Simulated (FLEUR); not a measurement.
**CeCoSi: a ladder in all numerical settings together**

Aim: see how far the moments and order energies of CeCoSi move with all numerical settings together, and what each rung costs.

Calculated with FLEUR MaX-R8.1; PBE with U = 6 eV on Ce f; all-electron FLAPW, Dirac cores, scalar-relativistic bands.

Report form: the programs' logs are mostly left out.

**1. The structure**

Symmetry: P4/nmm, No. 129, tetragonal system. The conventional cell has a = 4.024 Å, b = 4.024 Å, c = 6.843 Å, α = 90.00°, β = 90.00°, γ = 90.00°. Ce has 4 Co at 2.96 Å and 6 Si at 3.02 to 3.52 Å nearest. Nearest to Co lie 4 Si at 2.32 Å and 4 Co at 2.85 Å and 4 Ce at 2.96 Å. Si has 4 Co at 2.32 Å and 6 Ce at 3.02 to 3.52 Å nearest. Farther neighbours are not listed.

As a file:

```cif
data_structure
_symmetry_space_group_name_H-M 'P4/nmm:1'
_symmetry_Int_Tables_number 129
_cell_length_a 4.0243
_cell_length_b 4.0243
_cell_length_c 6.8434
_cell_angle_alpha 90.000
_cell_angle_beta 90.000
_cell_angle_gamma 90.000
_cell_volume 110.83
loop_
_atom_site_label
_atom_site_type_symbol
_atom_site_symmetry_multiplicity
_atom_site_Wyckoff_symbol
_atom_site_fract_x
_atom_site_fract_y
_atom_site_fract_z
_atom_site_occupancy
Ce1 Ce 2 c 0.00000 0.50000 0.31677 1
Co1 Co 2 a 0.00000 0.00000 0.00000 1
Si1 Si 2 c 0.00000 0.50000 0.83063 1
```

The cell comes from a database of computed structures and need not be the stable phase.

**2. Rung 1 (Kmax 2.86 1/bohr, mesh 4×4×2), start ferro ++++**

Kmax, the angular cutoffs and the mesh rise along the ladder, not all at every rung.

The file n_mmp_mat seeds the f occupations with whole cubic orbitals by Hund's first rule, so that the U acts from the first pass. inpgen writes inp.xml from crystal.txt; cutoffs, mixing, functional, smearing and local orbitals are then set in the file. The k list default-1 (kpts.xml, not shown) is a Γ-centred 4×4×2 mesh; where the ranks do not divide the number of points, some are split in two of half the weight.

The input, inp.xml:

```
<?xml version="1.0" encoding="UTF-8" standalone="no"?>
<fleurInput fleurInputVersion="0.39">
   <comment>
      CeCoSi
   </comment>
   <calculationSetup>
      <cutoffs Kmax="2.86" Gmax="8.6" GmaxXC="8.6" numbands="0"/>
      <scfLoop itmax="130" minDistance="0.0001" maxIterBroyd="15" imix="Anderson" alpha="0.05" precondParam="0.0" spinf="2.0" sdNocoIR="T"/>
      <coreElectrons ctail="T" frcor="F" kcrel="0" coretail_lmax="0"/>
      <xcFunctional name="pbe" relativisticCorrections="F"/>
      <magnetism jspins="2"/>
      <soc l_soc="F" theta="0.0" phi="0.0" spav="F"/>
      <expertModes spex="0" secvar="F"/>
      <geometryOptimization l_f="F" forcealpha="1.0" forcemix="BFGS" epsdisp="0.00001" epsforce="0.00001"/>
      <ldaU l_linMix="F" mixParam="0.05" spinf="1.0"/>
   </calculationSetup>
   <cell>
      <bzIntegration valenceElectrons="66.0" mode="hist" fermiSmearingEnergy="0.00293995">
         <kPointListSelection listName="default-1"/>
         <xi:include xmlns:xi="http://www.w3.org/2001/XInclude" href="kpts.xml"> </xi:include>
      </bzIntegration>
      <xi:include xmlns:xi="http://www.w3.org/2001/XInclude" href="sym.xml"> </xi:include>
      <bulkLattice scale="1.0">
         <bravaisMatrix>
            <row-1>    7.6048860703542154     0.0000000000000000     0.0000000000000000</row-1>
            <row-2>    0.0000000000000000     7.6048860703542154     0.0000000000000000</row-2>
            <row-3>    0.0000000000000000     0.0000000000000000    12.9322113441523481</row-3>
         </bravaisMatrix>
      </bulkLattice>
   </cell>
   <atomSpecies>
      <species name="Cerium (Ce1.000" element="Ce" atomicNumber="58">
         <mtSphere radius="2.8" gridPoints="925" logIncrement="0.014"/>
         <atomicCutoffs lmax="6" lnonsphr="4"/>
         <electronConfig flipSpins="F">
            <coreConfig>(1s1/2) (2s1/2) (2p1/2) (2p3/2) (3s1/2) (3p1/2) (3p3/2) (4s1/2) (3d3/2) (3d5/2) (4p1/2) (4p3/2) (4d3/2) (4d5/2)</coreConfig>
            <valenceConfig>(5s1/2) (5p1/2) (5p3/2) (6s1/2) (5d3/2) (5d5/2) (4f5/2) (4f7/2)</valenceConfig>
            <stateOccupation state="(5d3/2)" spinUp="0.2" spinDown="0.2"/>
            <stateOccupation state="(5d5/2)" spinUp="0.3" spinDown="0.3"/>
            <stateOccupation state="(4f5/2)" spinUp="0.4285714285714" spinDown="0.0"/>
            <stateOccupation state="(4f7/2)" spinUp="0.5714285714286" spinDown="0.0"/>
         </electronConfig>
         <energyParameters s="6" p="6" d="5" f="4"/>
         <ldaU l="3" U="6.0" J="0.0" l_amf="F"/>
         <lo type="SCLO" l="0" n="5" eDeriv="0"/>
         <lo type="SCLO" l="1" n="5" eDeriv="0"/>
      </species>
      <species name="Cobalt (Co2.001" element="Co" atomicNumber="27">
         <mtSphere radius="2.59" gridPoints="857" logIncrement="0.014"/>
         <atomicCutoffs lmax="6" lnonsphr="4"/>
         <electronConfig flipSpins="F">
            <coreConfig>(1s1/2) (2s1/2) (2p1/2) (2p3/2)</coreConfig>
            <valenceConfig>(3s1/2) (3p1/2) (3p3/2) (4s1/2) (3d3/2) (3d5/2)</valenceConfig>
            <stateOccupation state="(3d3/2)" spinUp="1.5005" spinDown="1.2995"/>
            <stateOccupation state="(3d5/2)" spinUp="3.0" spinDown="1.2"/>
         </electronConfig>
         <energyParameters s="4" p="4" d="3" f="4"/>
         <lo type="SCLO" l="0" n="3" eDeriv="0"/>
         <lo type="SCLO" l="1" n="3" eDeriv="0"/>
      </species>
      <species name="Silicon (Si)" element="Si" atomicNumber="14">
         <mtSphere radius="1.69" gridPoints="559" logIncrement="0.02"/>
         <atomicCutoffs lmax="6" lnonsphr="4"/>
         <electronConfig flipSpins="F">
            <coreConfig>(1s1/2) (2s1/2) (2p1/2) (2p3/2)</coreConfig>
            <valenceConfig>(3s1/2) (3p1/2) (3p3/2)</valenceConfig>
            <stateOccupation state="(3p1/2)" spinUp="0.333333" spinDown="0.333333"/>
            <stateOccupation state="(3p3/2)" spinUp="0.666667" spinDown="0.666667"/>
         </electronConfig>
         <energyParameters s="3" p="3" d="3" f="4"/>
      </species>
   </atomSpecies>
   <atomGroups>
      <atomGroup species="Cerium (Ce1.000">
         <relPos label="                   1">-1.000/4.000 1.000/4.000 .3167680400</relPos>
         <relPos label="                   2">1.000/4.000 -1.000/4.000 -.3167680400</relPos>
         <force calculate="T" relaxXYZ="TTT"/>
      </atomGroup>
      <atomGroup species="Cobalt (Co2.001">
         <relPos label="                   3">-1.000/4.000 -1.000/4.000 .0000000000</relPos>
         <relPos label="                   4">1.000/4.000 1.000/4.000 .0000000000</relPos>
         <force calculate="T" relaxXYZ="TTT"/>
      </atomGroup>
      <atomGroup species="Silicon (Si)">
         <relPos label="                   5">-1.000/4.000 1.000/4.000 -.1693653100</relPos>
         <relPos label="                   6">1.000/4.000 -1.000/4.000 .1693653100</relPos>
         <force calculate="T" relaxXYZ="TTT"/>
      </atomGroup>
   </atomGroups>
   <output dos="F" band="F" slice="F">
      <bandDOS minEnergy="-.5*Htr" maxEnergy="0.5*Htr" sigma="0.015" storeEVData="T"/>
      <plotting iplot="0" polar="F">
         <plot TwoD="T" vec1="  1.0  0.0  0.0" vec2="  0.0  1.0  0.0" vec3="  0.0  0.0  1.0" zero="  0.0  0.0  0.0" file="plot"/>
      </plotting>
      <moessbauerParams electricFieldGradient="F" isomerShift="F" coreHyperfine="F" valenceHyperfine="F"/>
   </output>
</fleurInput>
```

The input, crystal.txt:

```
CeCoSi
&input film=F cartesian=F /
4.02433240000  0.00000000000  0.00000000000
0.00000000000  4.02433240000  0.00000000000
0.00000000000  0.00000000000  6.84343153000
1.8897261246
1.0 1.0 1.0

6
58 0.00000000000  0.50000000000  0.31676804000 : 1.000
58 0.50000000000  0.00000000000  0.68323196000 : 1.000
27 0.00000000000  0.00000000000  0.00000000000 : 2.001
27 0.50000000000  0.50000000000  0.00000000000 : 2.001
14 0.00000000000  0.50000000000  0.83063469000
14 0.50000000000  0.00000000000  0.16936531000

&kpt div1=4 div2=4 div3=2 gamma=T /
```

Command:

```
OMP_NUM_THREADS=1 inpgen -f crystal.txt > inpgen.log  # inp.xml is then edited as shown
OMP_NUM_THREADS=2 mpirun -n 4 fleur_MPI > fleur.log
```

Run time: 14 s. Hardware: 4 MPI ranks of Arm Neoverse V2, shared host; peak memory 0.21 GiB.

Spin moment in the muffin-tin sphere by atom:

```
atom  spin moment in the muffin-tin sphere (μB)
 Ce1                                       1.02
 Ce2                                       1.02
 Co3                                       0.38
 Co4                                       0.38
 Si5                                      -0.01
 Si6                                      -0.01
```

This step gave:

```
free energy                                                       : -574100.6785 eV
program's band gap on this mesh (in a metal only a level spacing) : 0.005561 eV
magnetization                                                     : 2.888 μB
final state                                                       : ferromagnetic
```

After 35 cycles the largest moment stands at 1.02 μB.

**3. Rung 1 (Kmax 2.86 1/bohr, mesh 4×4×2), start antiferro +-+-**

The second start gives the energy difference between the two end states, the quantity that is followed up the ladder.

The seed on Co dies away in this run, so the pattern is judged on the other seeded atoms.

inp.xml: that of step 2 with these lines changed.

```diff
@@ -47,2 +47,18 @@
       </species>
+      <species name="Cerium (Ce-1.000" element="Ce" atomicNumber="58">
+         <mtSphere radius="2.8" gridPoints="925" logIncrement="0.014"/>
+         <atomicCutoffs lmax="6" lnonsphr="4"/>
+         <electronConfig flipSpins="F">
+            <coreConfig>(1s1/2) (2s1/2) (2p1/2) (2p3/2) (3s1/2) (3p1/2) (3p3/2) (4s1/2) (3d3/2) (3d5/2) (4p1/2) (4p3/2) (4d3/2) (4d5/2)</coreConfig>
+            <valenceConfig>(5s1/2) (5p1/2) (5p3/2) (6s1/2) (5d3/2) (5d5/2) (4f5/2) (4f7/2)</valenceConfig>
+            <stateOccupation state="(5d3/2)" spinUp="0.2" spinDown="0.2"/>
+            <stateOccupation state="(5d5/2)" spinUp="0.3" spinDown="0.3"/>
+            <stateOccupation state="(4f5/2)" spinUp="0.0" spinDown="0.4285714285714"/>
+            <stateOccupation state="(4f7/2)" spinUp="0.0" spinDown="0.5714285714286"/>
+         </electronConfig>
+         <energyParameters s="6" p="6" d="5" f="4"/>
+         <ldaU l="3" U="6.0" J="0.0" l_amf="F"/>
+         <lo type="SCLO" l="0" n="5" eDeriv="0"/>
+         <lo type="SCLO" l="1" n="5" eDeriv="0"/>
+      </species>
       <species name="Cobalt (Co2.001" element="Co" atomicNumber="27">
@@ -55,2 +71,15 @@
             <stateOccupation state="(3d5/2)" spinUp="3.0" spinDown="1.2"/>
+         </electronConfig>
+         <energyParameters s="4" p="4" d="3" f="4"/>
+         <lo type="SCLO" l="0" n="3" eDeriv="0"/>
+         <lo type="SCLO" l="1" n="3" eDeriv="0"/>
+      </species>
+      <species name="Cobalt (Co-2.001" element="Co" atomicNumber="27">
+         <mtSphere radius="2.59" gridPoints="857" logIncrement="0.014"/>
+         <atomicCutoffs lmax="6" lnonsphr="4"/>
+         <electronConfig flipSpins="F">
+            <coreConfig>(1s1/2) (2s1/2) (2p1/2) (2p3/2)</coreConfig>
+            <valenceConfig>(3s1/2) (3p1/2) (3p3/2) (4s1/2) (3d3/2) (3d5/2)</valenceConfig>
+            <stateOccupation state="(3d3/2)" spinUp="1.2995" spinDown="1.5005"/>
+            <stateOccupation state="(3d5/2)" spinUp="1.2" spinDown="3.0"/>
          </electronConfig>
@@ -74,4 +103,7 @@
       <atomGroup species="Cerium (Ce1.000">
-         <relPos label="                   1">-1.000/4.000 1.000/4.000 .3167680400</relPos>
-         <relPos label="                   2">1.000/4.000 -1.000/4.000 -.3167680400</relPos>
+         <relPos label="                   1">.0000000000 1.000/2.000 .3167680400</relPos>
+         <force calculate="T" relaxXYZ="TTT"/>
+      </atomGroup>
+      <atomGroup species="Cerium (Ce-1.000">
+         <relPos label="                   2">1.000/2.000 .0000000000 -.3167680400</relPos>
          <force calculate="T" relaxXYZ="TTT"/>
@@ -79,4 +111,7 @@
       <atomGroup species="Cobalt (Co2.001">
-         <relPos label="                   3">-1.000/4.000 -1.000/4.000 .0000000000</relPos>
-         <relPos label="                   4">1.000/4.000 1.000/4.000 .0000000000</relPos>
+         <relPos label="                   3">.0000000000 .0000000000 .0000000000</relPos>
+         <force calculate="T" relaxXYZ="TTT"/>
+      </atomGroup>
+      <atomGroup species="Cobalt (Co-2.001">
+         <relPos label="                   4">1.000/2.000 1.000/2.000 .0000000000</relPos>
          <force calculate="T" relaxXYZ="TTT"/>
@@ -84,4 +119,7 @@
       <atomGroup species="Silicon (Si)">
-         <relPos label="                   5">-1.000/4.000 1.000/4.000 -.1693653100</relPos>
-         <relPos label="                   6">1.000/4.000 -1.000/4.000 .1693653100</relPos>
+         <relPos label="                   5">.0000000000 1.000/2.000 -.1693653100</relPos>
+         <force calculate="T" relaxXYZ="TTT"/>
+      </atomGroup>
+      <atomGroup species="Silicon (Si)">
+         <relPos label="                   6">1.000/2.000 .0000000000 .1693653100</relPos>
          <force calculate="T" relaxXYZ="TTT"/>
```

crystal.txt: that of step 2 with these lines changed.

```diff
@@ -10,5 +10,5 @@
 58 0.00000000000  0.50000000000  0.31676804000 : 1.000
-58 0.50000000000  0.00000000000  0.68323196000 : 1.000
+58 0.50000000000  0.00000000000  0.68323196000 : -1.000
 27 0.00000000000  0.00000000000  0.00000000000 : 2.001
-27 0.50000000000  0.50000000000  0.00000000000 : 2.001
+27 0.50000000000  0.50000000000  0.00000000000 : -2.001
 14 0.00000000000  0.50000000000  0.83063469000
```

Command:

```
OMP_NUM_THREADS=1 inpgen -f crystal.txt > inpgen.log  # inp.xml is then edited as shown
OMP_NUM_THREADS=1 mpirun -n 8 fleur_MPI > fleur.log
```

Run time: 36 s. Hardware: 8 MPI ranks; peak memory 0.58 GiB; 4.7 min of CPU time.

Spin moment in the muffin-tin sphere by atom:

```
atom  spin moment in the muffin-tin sphere (μB)
 Ce1                                       1.00
 Ce2                                      -1.00
 Co3                                       0.00
 Co4                                       0.00
 Si5                                       0.00
 Si6                                       0.00
```

Read from the output:

```yaml
free_energy: -574100.6481 eV
program_s_band_gap_on_this_mesh_in_a_metal_only_a_level_spacing: 2.79e-7 eV
magnetization: 0 μB
final_state: antiferromagnetic
```

This start lies +7.6 meV a seeded atom from the first; its largest moment is 1.00 μB.

**4. Rung 2 (Kmax 3.52 1/bohr, mesh 4×4×4), start ferro ++++**

The k list default-1 (kpts.xml, not shown) is a Γ-centred 4×4×4 mesh.

The input, inp.xml:

```
<?xml version="1.0" encoding="UTF-8" standalone="no"?>
<fleurInput fleurInputVersion="0.39">
   <comment>
      CeCoSi
   </comment>
   <calculationSetup>
      <cutoffs Kmax="3.52" Gmax="10.6" GmaxXC="10.6" numbands="0"/>
      <scfLoop itmax="130" minDistance="0.0001" maxIterBroyd="15" imix="Anderson" alpha="0.05" precondParam="0.0" spinf="2.0" sdNocoIR="T"/>
      <coreElectrons ctail="T" frcor="F" kcrel="0" coretail_lmax="0"/>
      <xcFunctional name="pbe" relativisticCorrections="F"/>
      <magnetism jspins="2"/>
      <soc l_soc="F" theta="0.0" phi="0.0" spav="F"/>
      <expertModes spex="0" secvar="F"/>
      <geometryOptimization l_f="F" forcealpha="1.0" forcemix="BFGS" epsdisp="0.00001" epsforce="0.00001"/>
      <ldaU l_linMix="F" mixParam="0.05" spinf="1.0"/>
   </calculationSetup>
   <cell>
      <bzIntegration valenceElectrons="66.0" mode="hist" fermiSmearingEnergy="0.00293995">
         <kPointListSelection listName="default-1"/>
         <xi:include xmlns:xi="http://www.w3.org/2001/XInclude" href="kpts.xml"> </xi:include>
      </bzIntegration>
      <xi:include xmlns:xi="http://www.w3.org/2001/XInclude" href="sym.xml"> </xi:include>
      <bulkLattice scale="1.0">
         <bravaisMatrix>
            <row-1>    7.6048860703542154     0.0000000000000000     0.0000000000000000</row-1>
            <row-2>    0.0000000000000000     7.6048860703542154     0.0000000000000000</row-2>
            <row-3>    0.0000000000000000     0.0000000000000000    12.9322113441523481</row-3>
         </bravaisMatrix>
      </bulkLattice>
   </cell>
   <atomSpecies>
      <species name="Cerium (Ce1.000" element="Ce" atomicNumber="58">
         <mtSphere radius="2.8" gridPoints="925" logIncrement="0.014"/>
         <atomicCutoffs lmax="6" lnonsphr="6"/>
         <electronConfig flipSpins="F">
            <coreConfig>(1s1/2) (2s1/2) (2p1/2) (2p3/2) (3s1/2) (3p1/2) (3p3/2) (4s1/2) (3d3/2) (3d5/2) (4p1/2) (4p3/2) (4d3/2) (4d5/2)</coreConfig>
            <valenceConfig>(5s1/2) (5p1/2) (5p3/2) (6s1/2) (5d3/2) (5d5/2) (4f5/2) (4f7/2)</valenceConfig>
            <stateOccupation state="(5d3/2)" spinUp="0.2" spinDown="0.2"/>
            <stateOccupation state="(5d5/2)" spinUp="0.3" spinDown="0.3"/>
            <stateOccupation state="(4f5/2)" spinUp="0.4285714285714" spinDown="0.0"/>
            <stateOccupation state="(4f7/2)" spinUp="0.5714285714286" spinDown="0.0"/>
         </electronConfig>
         <energyParameters s="6" p="6" d="5" f="4"/>
         <ldaU l="3" U="6.0" J="0.0" l_amf="F"/>
         <lo type="SCLO" l="0" n="5" eDeriv="0"/>
         <lo type="SCLO" l="1" n="5" eDeriv="0"/>
      </species>
      <species name="Cobalt (Co2.001" element="Co" atomicNumber="27">
         <mtSphere radius="2.59" gridPoints="857" logIncrement="0.014"/>
         <atomicCutoffs lmax="6" lnonsphr="6"/>
         <electronConfig flipSpins="F">
            <coreConfig>(1s1/2) (2s1/2) (2p1/2) (2p3/2)</coreConfig>
            <valenceConfig>(3s1/2) (3p1/2) (3p3/2) (4s1/2) (3d3/2) (3d5/2)</valenceConfig>
            <stateOccupation state="(3d3/2)" spinUp="1.5005" spinDown="1.2995"/>
            <stateOccupation state="(3d5/2)" spinUp="3.0" spinDown="1.2"/>
         </electronConfig>
         <energyParameters s="4" p="4" d="3" f="4"/>
         <lo type="SCLO" l="0" n="3" eDeriv="0"/>
         <lo type="SCLO" l="1" n="3" eDeriv="0"/>
      </species>
      <species name="Silicon (Si)" element="Si" atomicNumber="14">
         <mtSphere radius="1.69" gridPoints="559" logIncrement="0.02"/>
         <atomicCutoffs lmax="6" lnonsphr="6"/>
         <electronConfig flipSpins="F">
            <coreConfig>(1s1/2) (2s1/2) (2p1/2) (2p3/2)</coreConfig>
            <valenceConfig>(3s1/2) (3p1/2) (3p3/2)</valenceConfig>
            <stateOccupation state="(3p1/2)" spinUp="0.333333" spinDown="0.333333"/>
            <stateOccupation state="(3p3/2)" spinUp="0.666667" spinDown="0.666667"/>
         </electronConfig>
         <energyParameters s="3" p="3" d="3" f="4"/>
      </species>
   </atomSpecies>
   <atomGroups>
      <atomGroup species="Cerium (Ce1.000">
         <relPos label="                   1">-1.000/4.000 1.000/4.000 .3167680400</relPos>
         <relPos label="                   2">1.000/4.000 -1.000/4.000 -.3167680400</relPos>
         <force calculate="T" relaxXYZ="TTT"/>
      </atomGroup>
      <atomGroup species="Cobalt (Co2.001">
         <relPos label="                   3">-1.000/4.000 -1.000/4.000 .0000000000</relPos>
         <relPos label="                   4">1.000/4.000 1.000/4.000 .0000000000</relPos>
         <force calculate="T" relaxXYZ="TTT"/>
      </atomGroup>
      <atomGroup species="Silicon (Si)">
         <relPos label="                   5">-1.000/4.000 1.000/4.000 -.1693653100</relPos>
         <relPos label="                   6">1.000/4.000 -1.000/4.000 .1693653100</relPos>
         <force calculate="T" relaxXYZ="TTT"/>
      </atomGroup>
   </atomGroups>
   <output dos="F" band="F" slice="F">
      <bandDOS minEnergy="-.5*Htr" maxEnergy="0.5*Htr" sigma="0.015" storeEVData="T"/>
      <plotting iplot="0" polar="F">
         <plot TwoD="T" vec1="  1.0  0.0  0.0" vec2="  0.0  1.0  0.0" vec3="  0.0  0.0  1.0" zero="  0.0  0.0  0.0" file="plot"/>
      </plotting>
      <moessbauerParams electricFieldGradient="F" isomerShift="F" coreHyperfine="F" valenceHyperfine="F"/>
   </output>
</fleurInput>
```

The input, crystal.txt:

```
CeCoSi
&input film=F cartesian=F /
4.02433240000  0.00000000000  0.00000000000
0.00000000000  4.02433240000  0.00000000000
0.00000000000  0.00000000000  6.84343153000
1.8897261246
1.0 1.0 1.0

6
58 0.00000000000  0.50000000000  0.31676804000 : 1.000
58 0.50000000000  0.00000000000  0.68323196000 : 1.000
27 0.00000000000  0.00000000000  0.00000000000 : 2.001
27 0.50000000000  0.50000000000  0.00000000000 : 2.001
14 0.00000000000  0.50000000000  0.83063469000
14 0.50000000000  0.00000000000  0.16936531000

&kpt div1=4 div2=4 div3=4 gamma=T /
```

Run time: 35 s. Hardware: 8 MPI ranks; peak memory 0.51 GiB.

This step gave:

```yaml
free_energy: -574101.7828 eV
program_s_band_gap_on_this_mesh_in_a_metal_only_a_level_spacing: 0.002563 eV
magnetization: 2.726 μB
final_state: ferromagnetic
largest_moment: 1.002 μB
```

The largest moment moves by -0.02 μB from rung 1, at 4.5 times its CPU time.

[end of part 1 of 3]

[Logs and program files are shortened in this print: banners, set-up blocks, solver, clock and traceback lines can be left out without a mark of their own.]

[Logs are printed without paths, hosts, clocks, repeated set-up lines and the standing remarks that a program may print on its own settings, such as how far it seeks lower states.]

[Hosts, paths, dates, database ids (printed as entryN), source tags and the programs' standing remarks are cut or masked in the printed files.]

[Where a cell is said to come from a database of computed structures, the database is the Materials Project.]
